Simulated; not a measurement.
**YbP (Fm-3m): electron–phonon coupling and resistivity**

Aim: how strongly do electrons couple to phonons in YbP (Fm-3m), and what resistivity does that give?

Method: DFT PBEsol, scalar-relativistic, plane waves, PAW; PAW set soft_1.

**Measured values to reproduce.**

For YbP (stoichiometric single crystal, nuclear part subtracted), “Thermal Properties of Heavy Fermion Compound YbP” (2001, arxiv:cond-mat/0107085) gives, by adiabatic heat pulse calorimetry: Sommerfeld coefficient γ (electronic specific heat coefficient in the antiferromagnetic state) 120 mJ/(mol K²).

This is a report of a sequence of runs, with most program output left out.

## Step 1: Set-up

It takes space group Fm-3m (No. 225, cubic). The conventional cell has a = 5.551 Å, b = 5.551 Å, c = 5.551 Å, α = 90.00°, β = 90.00°, γ = 90.00°. Nearest to Yb lie 6 P at 2.78 Å. P has 6 Yb at 2.78 Å nearest. Farther neighbours are not listed.

## Step 2: Relaxation

The structure is brought to rest under this functional.

input.yaml reads:

```yaml
crystal:
  lattice:
    - [0.0, 2.77575, 2.77575]
    - [2.77575, 0.0, 2.77575]
    - [2.77575, 2.77575, 0.0]
  atoms:
    - { symbol: Yb, position: [0.5, 0.5, 0.5] }
    - { symbol: P, position: [0.0, 0.0, 0.0] }
kpoints:
  mp_grid: { grid: [10, 10, 10] }
hamiltonian:
  xc: pbesol
  pseudopotentials: { kind: paw, paw: { folder: soft_1 }, xc_functional: pbe }
scf:
  occupations: { method: gaussian, width: 0.1 }
output:
  forces: true
  stress: true
  eigenvalues: true
relax:
  adjacent_minimum: "off"
  f_tol: 0.005
  max_steps: 80
  cell: { stress_tol: 0.05 }
```

On the command line:

```
> dft run input.yaml --threads 4 --pin off --max-ram 12288MiB --backend cpu --events-out ev --progress --plain --runs-dir out
```

It took 3.9 s on 4 threads of Arm Neoverse V1, shared host; peak memory 0.48 GiB; 13 s of CPU time.

The steps of the relaxation:

```
step  energy less that of the first step (eV)  largest force component (eV/Å)  pressure (GPa)  volume (Å³)
   1                                   0.0000                          0.0000           -1.36        42.77
   2                                  -0.0024                          0.0000            0.91        41.44
   3                                  -0.0037                          0.0000           -0.03        41.97
  4*                                  -0.0035                          0.0000           -0.02        41.97
```

Relaxation steps marked * repeat the geometry before them on a plane-wave basis chosen anew for their cell, so energy and pressure can jump there.

Forces are held to the 48 operations that the run works with; a distortion that breaks them can't arise in this run.

| conventional cell, symmetrised | before | after | change |
| --- | --- | --- | --- |
| a (Å) | 5.551 | 5.516 | -0.6 % |
| b (Å) | 5.551 | 5.516 | -0.6 % |
| c (Å) | 5.551 | 5.516 | -0.6 % |
| volume (Å³/atom) | 21.39 | 20.98 | -1.9 % |

Final coordinates:

```cif
data_structure
_symmetry_space_group_name_H-M 'P 1'
_symmetry_Int_Tables_number 1
_cell_length_a 3.9007
_cell_length_b 3.9007
_cell_length_c 3.9007
_cell_angle_alpha 60.000
_cell_angle_beta 60.000
_cell_angle_gamma 60.000
_cell_volume 41.97
loop_
_atom_site_label
_atom_site_type_symbol
_atom_site_fract_x
_atom_site_fract_y
_atom_site_fract_z
_atom_site_occupancy
Yb1 Yb 0.50000 0.50000 0.50000 1
P2 P 0.00000 0.00000 0.00000 1
```

This step gave:

```yaml
pressure: -0.02309 GPa
volume_per_atom: 20.98 Å³/atom
metallic_on_mesh: yes
gap_on_the_k_mesh: 0 eV
```

The largest force is now zero by symmetry and the largest stress component 0.023 GPa, small enough for phonons.

## Step 3: Phonons: q 2×2×2, k 6×6×6

Couplings are defined for a stable lattice alone, so phonons come first.

input.yaml reads:

```yaml
crystal:
  lattice:
    - [0.0, 2.7582091876, 2.7582091876]
    - [2.7582091876, 0.0, 2.7582091876]
    - [2.7582091876, 2.7582091876, 0.0]
  atoms:
    - { symbol: Yb, position: [0.5, 0.5, 0.5] }
    - { symbol: P, position: [0.0, 0.0, 0.0] }
kpoints:
  mp_grid: { grid: [6, 6, 6] }
hamiltonian:
  xc: pbesol
  pseudopotentials: { kind: paw, paw: { folder: soft_1 }, xc_functional: pbe }
scf:
  occupations: { method: methfessel_paxton, width: 0.2 }
output:
  eigenvalues: true
phonons:
  method: dfpt
  qmesh: [2, 2, 2]
  temperatures: { t_max: 1000, t_step: 50 }
  qpath:
    path:
      - [[0.0, 0.0, 0.0], [0.5, 0.0, 0.5], [0.625, 0.25, 0.625]]
      - [[0.375, 0.375, 0.75], [0.0, 0.0, 0.0], [0.5, 0.5, 0.5], [0.5, 0.25, 0.75], [0.5, 0.0, 0.5]]
    npoints: 10
```

Elapsed: 12 s, on 4 threads; peak memory 0.59 GiB; 44 s of CPU time.

Numbers from this step:

- zero point energy: 0.06412 eV/cell
- share of imaginary modes in the plain interpolation between solved wavevectors: 0
- highest frequency, solved or plainly interpolated: 271.1 cm⁻¹
- Debye temperature (second moment): 352 K

Solved on the 2×2×2 mesh alone; all other wavevectors are interpolated. The phonon branches at the labelled points (cm⁻¹):

| point | branch 1 | branch 2 | branch 3 | branch 4 | branch 5 | branch 6 |
| --- | --- | --- | --- | --- | --- | --- |
| Γ | 0 | 0 | 0 | 253 | 253 | 253 |
| halfway | 56 | 56 | 112 | 247 | 253 | 253 |
| X | 77 | 77 | 107 | 257 | 257 | 271 |
| halfway | 82 | 86 | 105 | 254 | 256 | 270 |
| U | 93 | 100 | 104 | 248 | 253 | 265 |
| jump to K | 93 | 100 | 104 | 248 | 253 | 265 |
| halfway | 62 | 91 | 110 | 238 | 249 | 253 |
| Γ | 0 | 0 | 0 | 253 | 253 | 253 |
| halfway | 72 | 72 | 92 | 244 | 244 | 253 |
| L | 106 | 106 | 133 | 233 | 233 | 251 |
| halfway | 100 | 101 | 121 | 238 | 249 | 256 |
| W | 94 | 94 | 113 | 242 | 262 | 262 |
| halfway | 83 | 96 | 103 | 250 | 258 | 268 |
| X | 77 | 77 | 107 | 257 | 257 | 271 |

Lowest modes at the softest wavevector of the mesh. The modes at q = (0.000, 0.500, 0.500) (shares of kinetic energy by element, %):

```csv
mode,frequency (cm⁻¹),Yb %,P %
1,77.0,89,11
2,77.0,89,11
3,106.6,93,7
4,257.0,11,89
5,257.0,11,89
6,271.1,7,93
```

Displacements in mode 2 (77.0 cm⁻¹), the largest set to 1, in the home cell:
```
Yb1  0.00 -1.00 -0.79
P2   0.00  0.83  0.65
```

Displacements in mode 6 (271.1 cm⁻¹), the largest set to 1, in the home cell:
```
Yb1 -0.11  0.00  0.00
P2   1.00  0.00  0.00
```

Among the solved wavevectors the lowest mode, translations apart, is 77 cm⁻¹, so these are real on this k mesh.

## Step 4: Electron–phonon run: q 2×2×2, k 6×6×6, scattering 8×8×8

The cheapest meshes give a first estimate and the cost of a run.

Edit input.yaml of step 3 so:

```diff
@@ -26 +26,6 @@
     npoints: 10
+  electrical_resistivity:
+    mesh: [8, 8, 8]
+    temperatures: [20.0, 50.0, 77.0, 100.0, 150.0, 200.0, 300.0, 400.0, 600.0, 800.0]
+  superconductivity: { mesh: [8, 8, 8], eliashberg_equations: false }
+  electron_occupations: "off"
```

Elapsed: 51 s, on 4 threads; peak memory 0.78 GiB.

This step gave:

```
resistivity at 300 K                 : 9.89 μΩ cm
coupling constant λ                  : 0.1097
density of states at the Fermi level : 1.611 states/eV a spin and cell
log mean phonon energy ħω_log        : 19.72 meV
transport coupling constant λ_tr     : 0.143, 0.143, 0.143 (xx, yy, zz)
Drude plasma energy                  : 3.763, 3.763, 3.763 eV (xx, yy, zz)
resistivity times mean free path     : 10.05, 10.05, 10.05 × 10⁻¹⁶ Ω m² (xx, yy, zz)
second-moment phonon energy ħω₂      : 24.58 meV
coupling λ by branch                 : 0.0177, 0.0149, 0.0142, 0.0258, 0.0203, 0.0168 (branches by rank of frequency)
```

Resistivity, by row:

| T (K) | ρ_xx (μΩ cm) | ρ_yy | ρ_zz | ρ by Ziman's lowest order, mean | ρ by relaxation times, mean | within 2 % of the coarser mesh |
| --- | --- | --- | --- | --- | --- | --- |
| 20 | 0.01395 | 0.01395 | 0.01395 | 0.02433 | 0.02096 | no |
| 50 | 0.3521 | 0.3521 | 0.3521 | 0.476 | 0.3916 | no |
| 77 | 1.034 | 1.034 | 1.034 | 1.328 | 1.072 | no |
| 100 | 1.834 | 1.834 | 1.834 | 2.282 | 1.856 | no |
| 150 | 3.857 | 3.857 | 3.857 | 4.588 | 3.828 | no |
| 200 | 5.913 | 5.913 | 5.913 | 6.919 | 5.834 | no |
| 300 | 9.89 | 9.89 | 9.89 | 11.48 | 9.727 | no |
| 400 | 13.81 | 13.81 | 13.81 | 16 | 13.57 | no |
| 600 | 21.86 | 21.86 | 21.86 | 25.26 | 21.44 | no |
| 800 | 30.49 | 30.49 | 30.49 | 35.13 | 29.84 | no |

Some states were left unconverged by the eigensolver. By its own test the run is not converged in the mesh. λ = 0.110 and 9.89 μΩ cm at 300 K. The run's own test puts 67 % between its two finest meshes on the component of the resistivity at 300 K that moves most, so it is not converged.

## Step 5: Coupling and resistivity: q 2×2×2, k 8×8×8, scattering 12×12×12

The next rung changes the k mesh of the density and its response; the scattering mesh, which samples the Fermi surface.

Edit input.yaml of step 4 so:

```diff
@@ -9,3 +9,3 @@
 kpoints:
-  mp_grid: { grid: [6, 6, 6] }
+  mp_grid: { grid: [8, 8, 8] }
 hamiltonian:
@@ -27,5 +27,4 @@
   electrical_resistivity:
-    mesh: [8, 8, 8]
+    mesh: [12, 12, 12]
     temperatures: [20.0, 50.0, 77.0, 100.0, 150.0, 200.0, 300.0, 400.0, 600.0, 800.0]
-  superconductivity: { mesh: [8, 8, 8], eliashberg_equations: false }
-  electron_occupations: "off"
+  superconductivity: { mesh: [12, 12, 12] }
```

The job ended after 1.7 min (4 threads; peak memory 1.8 GiB).

Numbers from this step:

```
zero point energy                                 : 0.06372 eV/cell
highest frequency, solved or plainly interpolated : 268.9 cm⁻¹
Debye temperature (second moment)                 : 350 K
resistivity at 300 K                              : 9.647 μΩ cm
coupling constant λ                               : 0.1449
density of states at the Fermi level              : 1.608 states/eV a spin and cell
log mean phonon energy ħω_log                     : 20.25 meV
transport coupling constant λ_tr                  : 0.1715, 0.1715, 0.1715 (xx, yy, zz)
Drude plasma energy                               : 4.222, 4.222, 4.222 eV (xx, yy, zz)
resistivity times mean free path                  : 8.606, 8.606, 8.606 × 10⁻¹⁶ Ω m² (xx, yy, zz)
second-moment phonon energy ħω₂                   : 24.97 meV
coupling λ by branch                              : 0.0217, 0.0185, 0.0166, 0.0379, 0.0281, 0.0221 (branches by rank of frequency)
```

By its own test the run is not converged in the mesh. λ = 0.145 and 9.65 μΩ cm at 300 K, against 0.110 and 9.89 in the run with q 2×2×2, k 6×6×6, scattering 8×8×8 (+32.1 % and -2.5 %). N(E_F) moves by -0.2 % and the coupling-weighted phonon energy by +1.6 %; λ goes as N/ω², which would give -3.3 % if the matrix elements stayed. The run's own test puts 18 % between its two finest meshes on the component of the resistivity at 300 K that moves most, more than that change. By the run's own test λ moves by 20 % between its two finest scattering meshes.

## Step 6: Coupling and resistivity: q 3×3×3, k 9×9×9, scattering 12×12×12

The next rung changes the q mesh, which sets the reach of the force constants and couplings; the k mesh of the density and its response.

Edit input.yaml of step 5 so:

```diff
@@ -9,3 +9,3 @@
 kpoints:
-  mp_grid: { grid: [8, 8, 8] }
+  mp_grid: { grid: [9, 9, 9] }
 hamiltonian:
@@ -19,3 +19,3 @@
   method: dfpt
-  qmesh: [2, 2, 2]
+  qmesh: [3, 3, 3]
   temperatures: { t_max: 1000, t_step: 50 }
```

The job ended after 3.8 min (4 threads; peak memory 3.2 GiB).

Numbers from this step:

```yaml
zero_point_energy: 0.06336 eV/cell
highest_frequency_solved_or_plainly_interpolated: 270 cm⁻¹
debye_temperature_second_moment: 348 K
resistivity_at_300_k: 9.588 μΩ cm
coupling_constant_lambda: 0.1448
log_mean_phonon_energy_omega_log: 20.29 meV
transport_coupling_constant_lambda_tr: 0.171, 0.171, 0.171 (xx, yy, zz)
drude_plasma_energy: 4.223, 4.223, 4.223 eV (xx, yy, zz)
second_moment_phonon_energy_omega: 24.90 meV
coupling_lambda_by_branch: 0.0219, 0.0181, 0.0151, 0.0395, 0.0286, 0.0216 (branches by rank of frequency)
```

By its own test the run is not converged in the mesh. λ = 0.145 and 9.59 μΩ cm at 300 K, against 0.145 and 9.65 in the run with q 2×2×2, k 8×8×8, scattering 12×12×12 (-0.1 % and -0.6 %). By the run's own test λ moves by 20 % between its two finest scattering meshes.

## Step 7: Resistivity: q 4×4×4, k 12×12×12, scattering 16×16×16

The next rung changes the q mesh, which sets the reach of the force constants and couplings; the k mesh of the density and its response; the scattering mesh, which samples the Fermi surface.

input.yaml, the sections that differ from step 6:

```yaml
kpoints:
  mp_grid: { grid: [12, 12, 12] }
phonons:
  method: dfpt
  qmesh: [4, 4, 4]
  temperatures: { t_max: 1000, t_step: 50 }
  qpath:
    path:
      - [[0.0, 0.0, 0.0], [0.5, 0.0, 0.5], [0.625, 0.25, 0.625]]
      - [[0.375, 0.375, 0.75], [0.0, 0.0, 0.0], [0.5, 0.5, 0.5], [0.5, 0.25, 0.75], [0.5, 0.0, 0.5]]
    npoints: 10
  electrical_resistivity:
    mesh: [16, 16, 16]
    temperatures: [20.0, 50.0, 77.0, 100.0, 150.0, 200.0, 300.0, 400.0, 600.0, 800.0]
  superconductivity: { mesh: [16, 16, 16] }
# crystal, hamiltonian, scf, output: as in step 6
```

It took 16 min on 4 threads; peak memory 7.2 GiB; 61 min of CPU time.

Numbers from this step:

- zero point energy: 0.06321 eV/cell
- highest frequency, solved or plainly interpolated: 269.1 cm⁻¹
- Debye temperature (second moment): 347 K
- resistivity at 300 K: 9.545 μΩ cm
- coupling constant λ: 0.1501
- density of states at the Fermi level: 1.605 states/eV a spin and cell
- log mean phonon energy ħω_log: 19.87 meV
- transport coupling constant λ_tr: 0.1764, 0.1764, 0.1764 (xx, yy, zz)
- Drude plasma energy: 4.252, 4.252, 4.252 eV (xx, yy, zz)
- resistivity times mean free path: 8.49, 8.49, 8.49 × 10⁻¹⁶ Ω m² (xx, yy, zz)
- second-moment phonon energy ħω₂: 24.74 meV
- coupling λ by branch: 0.0233, 0.0187, 0.015, 0.0424, 0.029, 0.0217 (branches by rank of frequency)

Solved on the 4×4×4 mesh alone; all other wavevectors are interpolated. Phonon branches along the path, in cm⁻¹:

```csv
point,branch 1,branch 2,branch 3,branch 4,branch 5,branch 6
Γ,0,0,0,250,250,250
halfway,52,52,114,240,253,253
X,74,74,106,253,253,269
halfway,80,84,103,249,249,268
U,92,97,103,241,242,265
jump to K,92,97,103,241,242,265
halfway,58,92,112,230,247,254
Γ,0,0,0,250,250,250
halfway,72,72,92,241,241,251
L,106,106,133,233,233,250
halfway,98,101,121,229,246,255
W,90,90,114,219,260,260
halfway,79,94,101,238,254,267
X,74,74,106,253,253,269
```

Some states were left unconverged by the eigensolver. By its own test the run is not converged in the mesh. λ = 0.150 and 9.54 μΩ cm at 300 K, against 0.145 and 9.59 in the run with q 3×3×3, k 9×9×9, scattering 12×12×12 (+3.7 % and -0.4 %). By the run's own test λ moves by 24 % between its two finest scattering meshes.

## Step 8: Cost and result by level

Times are for 4 threads of Arm Neoverse V1, shared host. Results by setting:

```
no.                                       run  resistivity at 300 K (μΩ cm)  coupling constant λ  log mean phonon energy ħω_log (meV)     time  memory (GiB)
  1        q 2×2×2, k 6×6×6, scattering 8×8×8                          9.89               0.1097                                19.72     51 s          0.78
  2     q 2×2×2, k 8×8×8, scattering 12×12×12                         9.647               0.1449                                20.25  1.7 min           1.8
  3     q 3×3×3, k 9×9×9, scattering 12×12×12                         9.588               0.1448                                20.29  3.8 min           3.2
  4  q 4×4×4, k 12×12×12, scattering 16×16×16                         9.545               0.1501                                19.87   16 min           7.2
```

[end of part 1 of 2]

[Logs are printed without paths, hosts, clocks, repeated set-up lines and the standing remarks that a program may print on its own settings, such as how far it seeks lower states.]

[Hosts, paths, dates, database ids (printed as entryN), source tags and the programs' standing remarks are cut or masked in the printed files.]
